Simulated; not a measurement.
# Bi2Te3 (Tellurobismuthite): the dielectric response by several routes, part 2 of 2

How strongly does Bi2Te3 (Tellurobismuthite) screen? Routes: perturbation theory, a sum over states and the RPA step of G0W0.

Linear response on PBE, plane waves, PAW. Known limits of the many-body steps: not at the basis limit; model gap, bands may invert with spin-orbit coupling; mesh may overstate the screening; no spin-orbit coupling.

So far. Step 2 (Response to a homogeneous field): One over ε∞ averages 0.03, well under the quarter of exact exchange in PBE0, which by this rule of thumb may open the gap too far. Step 3 (Independent-particle spectrum): The sum gives ε∞ = 43.49 and 41.32 without local fields.

## 3. Independent-particle spectrum (continued)

Level of this step: independent-particle optics on PBE, plane waves, PAW.

The ε₂ has structure finer than the step of the table below, so its rows give means over 1 eV, whole bins alone (the curve runs from 0 to 25 eV). Peaks (eV: height): xx=yy 1.6: 96.4; zz 1.8: 105.

Independent particles, no local fields, Gaussian width 0.2 eV. Table of ε₂ by photon energy; means over each step:

| photon energy (eV) | xx=yy | zz |
| --- | --- | --- |
| 1 | 33.5 | 21.3 |
| 2 | 55.8 | 69.6 |
| 3 | 9.28 | 11.7 |
| 4 | 3.15 | 3.08 |
| 5 | 2.36 | 1.25 |
| 6 | 4.14 | 2.46 |
| 7 | 5.77 | 5.39 |
| 8 | 3.15 | 3.48 |
| 9 | 1.81 | 1.83 |
| 10 | 1.32 | 1.21 |
| 11 | 1.04 | 0.991 |
| 12 | 0.803 | 0.790 |
| 13 | 0.769 | 0.722 |
| 14 | 0.658 | 0.626 |
| 15 | 0.591 | 0.554 |
| 16 | 0.260 | 0.269 |
| 17 | 0.240 | 0.226 |
| 18 | 0.201 | 0.185 |
| 19 | 0.162 | 0.146 |
| 20 | 0.136 | 0.118 |
| 21 | 0.117 | 0.103 |
| 22 | 0.102 | 0.0991 |
| 23 | 0.0873 | 0.0860 |
| 24 | 0.242 | 0.244 |

The loss function has structure finer than the step of the table below, so its rows give means over 1 eV, whole bins alone (the curve runs from 0 to 25 eV). Peaks (eV: height): xx=yy 16.2: 4.36; zz 5.7: 0.851, 16.1: 4.28.

Independent particles, no local fields, Gaussian width 0.2 eV. Loss function against photon energy; means over each step:

| photon energy (eV) | xx=yy | zz |
| --- | --- | --- |
| 1 | 0.00470 | 0.00368 |
| 2 | 0.0141 | 0.0111 |
| 3 | 0.0297 | 0.0215 |
| 4 | 0.0821 | 0.0387 |
| 5 | 0.303 | 0.151 |
| 6 | 0.242 | 0.438 |
| 7 | 0.151 | 0.180 |
| 8 | 0.188 | 0.177 |
| 9 | 0.269 | 0.247 |
| 10 | 0.419 | 0.397 |
| 11 | 0.565 | 0.579 |
| 12 | 0.880 | 0.868 |
| 13 | 1.14 | 1.18 |
| 14 | 1.38 | 1.44 |
| 15 | 1.53 | 1.65 |
| 16 | 3.48 | 3.47 |
| 17 | 2.57 | 2.76 |
| 18 | 1.65 | 1.59 |
| 19 | 0.883 | 0.830 |
| 20 | 0.531 | 0.460 |
| 21 | 0.342 | 0.291 |
| 22 | 0.234 | 0.218 |
| 23 | 0.152 | 0.146 |
| 24 | 0.268 | 0.277 |

## 4. RPA screening from the G0W0 run

Now the one-shot GW correction: screening in the RPA, then the self-energy of the levels asked for.

This step: G0W0 on PBE, plane waves, PAW.

Input file input.yaml:

```yaml
crystal:
  lattice:
    - [2.193, 1.2661291403, 10.1656666667]
    - [-2.193, 1.2661291403, 10.1656666667]
    - [0.0, -2.5322582807, 10.1656666667]
  atoms:
    - { symbol: Bi, position: [0.4, 0.4, 0.4] }
    - { symbol: Bi, position: [0.6, 0.6, 0.6] }
    - { symbol: Te, position: [0.0, 0.0, 0.0] }
    - { symbol: Te, position: [0.2095, 0.2095, 0.2095] }
    - { symbol: Te, position: [0.7905, 0.7905, 0.7905] }
kpoints:
  mp_grid: { grid: [4, 4, 4] }
hamiltonian:
  xc: pbe
scf:
  occupations: { method: fixed }
gw:
  n_empty_bands: 1087
  ecut_chi: 200.0
  qp_bands: [v2, c2]
  qp_kpoints: band_edges
  screening: { model: contour_deformation }
```

On the command line:

```sh
> dft run input.yaml --threads 3 --pin off --max-ram 92160MiB --backend cuda --events-out ev --progress --plain --runs-dir out --devices 1 --max-vram 13GiB  # rebuilt from the run's record
```

Numbers of over 12 decimals in the logs are rounded to 6 here.

Output:

```text
GPUs: using 1 of 1 available (devices: 1).
[...]
GPU FFT provider: cuFFT
GPU libraries: cuBLAS 13.8.2, cuFFT 12.4.0, cuSOLVER 12.3.4
Crystal: 5 atoms, lattice volume = 169.357 Å³
Basis set: ecut = 420 eV, 3345 PW (Γ)
Bands: 47, of which v1, the nominal top of the filled ones, is band 39 counted from 1 (38 counted from 0)
Symmetry: 12 space group operations
[...]
k-points: 13 of 64
[...]
2    41     10.3731    -9.9764    -3.1687   -12.9172  0.7565    10.1460    10.1452  root
[...]
12    38      8.1598   -15.2913     1.1743   -13.6238  0.7278     7.6568     7.6666  root
    12    39      8.8749   -14.5522     0.1158   -14.0205  0.7474     8.4508     8.4589  root
    12    40     10.1603   -10.2181    -3.2724   -13.2340  0.7493     9.9048     9.9038  root
    12    41     10.4495   -10.2434    -3.3257   -13.3376  0.7443    10.2186    10.2180  root
[key lines of the parts left out:]
SCF converged after 7 iterations
Free energy (F): -45734.111013 eV
Fermi energy:    9.314846 eV
```

The job ended after 2.2 min (1 × NVIDIA H100 80GB HBM3 (shared by 6 runs) with 3 threads of AMD EPYC 7R13 (Zen 3), shared host; peak memory 4.5 GiB).

Numbers from this step:

```
bands summed                                 : 1126
RPA ε∞ on this mesh (eigenvalues)            : 47.39, 47.39, 54.40
plane waves in the screening matrix          : 1073
G0W0 gap on the mesh                         : 0.5218 eV
k of the valence top                         : 0, 0, 0
k of the conduction bottom                   : 0, 0, 0
starting gap on the mesh                     : 0.2971 eV
least direct G0W0 gap on the computed points : 0.5218 eV
```

The gap on the mesh goes from 0.30 eV to 0.52 eV, a correction of +0.22 eV. Between the two edge states, bare exchange in place of the xc potential would open the gap by 3.07 eV, and correlation takes back 2.84 eV.

Mean over the mesh in bins of 0.25 1/Å. The static inverse dielectric function, diagonal by length of q+G:

| length of q+G (Å⁻¹) | static inverse dielectric function, diagonal |
| --- | --- |
| 0.23 | 0.0534 |
| 0.49 | 0.126 |
| 0.79 | 0.218 |
| 1.04 | 0.311 |
| 1.25 | 0.384 |
| 1.50 | 0.473 |
| 1.76 | 0.552 |
| 2.00 | 0.618 |
| 2.26 | 0.677 |
| 2.52 | 0.726 |
| 2.75 | 0.765 |
| 3.00 | 0.801 |
| 3.26 | 0.836 |
| 3.50 | 0.867 |
| 3.75 | 0.892 |
| 4.00 | 0.913 |
| 4.25 | 0.929 |
| 4.50 | 0.941 |
| 4.75 | 0.951 |
| 5.00 | 0.959 |
| 5.25 | 0.965 |
| 5.50 | 0.970 |
| 5.76 | 0.975 |
| 6.00 | 0.979 |
| 6.25 | 0.982 |
| 6.50 | 0.985 |
| 6.75 | 0.988 |
| 7.00 | 0.990 |
| 7.19 | 0.991 |

## 5. The values together

Times are wall times on 1 × NVIDIA H100 80GB HBM3 (shared by 6 runs) with 3 threads of AMD EPYC 7R13 (Zen 3), shared host, good to a factor of about two.

| method | mesh | ε∞, low | middle | high | mean | time |
| --- | --- | --- | --- | --- | --- | --- |
| perturbation theory (local fields and xc kernel) | 6×6×6 (response on 1728 points) | 33.58 | 41.74 | 41.74 | 39.02 | 2.2 min |
| sum over states (no local fields) | 6×6×6 | 41.32 | 43.49 | 43.49 | 42.77 | 5.5 min |
| RPA with local fields, on the GW mesh | 4×4×4 | 47.39 | 47.39 | 54.40 | 49.72 | 2.2 min |

## 6. What came out

| Property | Result |
| --- | --- |
| perturbation theory (local fields and xc kernel) | 33.58, 41.74, 41.74 |
| sum over states (no local fields) | 41.32, 43.49, 43.49 |
| RPA with local fields, on the GW mesh | 47.39, 47.39, 54.40 |

What this shows: Mean Born effective charge: Bi1 6.72, Te3 -6.46, Te4 -3.49 e. The ε₂ (xx=yy) has its highest peak at 1.6 eV. The loss function (xx=yy) has its highest peak at 16.2 eV. The sum without local fields gives 42.77 in the mean against 39.02 by perturbation theory; local fields lower ε∞ and the xc kernel gives part of it back, though the sum also carries the error of its own mesh. The RPA values on the 4×4×4 mesh average 1.27 times those of perturbation theory (means 49.72 and 39.02, which can hide unlike anisotropies). Without the xc kernel RPA should lie a little lower; it lies higher here. Perturbation theory sums its response on a denser mesh of its own, so the coarser sum of the GW run is the likely cause. Ions are clamped, so the lattice part of the static constant is not in these numbers.

[Paths, hosts, dates, memory and timing lines, banners, echoed tables and standing remarks are left out of the program output.]

[Logs are printed without paths, hosts, clocks, repeated set-up lines and the standing remarks that a program may print on its own settings, such as how far it seeks lower states.]

[Runs of the session that timed out or met a known fault of the program may be left out.]

[Cells called generated may have been cut or substituted from an entry of the Crystallography Open Database or the Materials Project.]

[Hosts, paths, dates, database ids (printed as entryN), source tags and the programs' standing remarks are cut or masked in the printed files.]
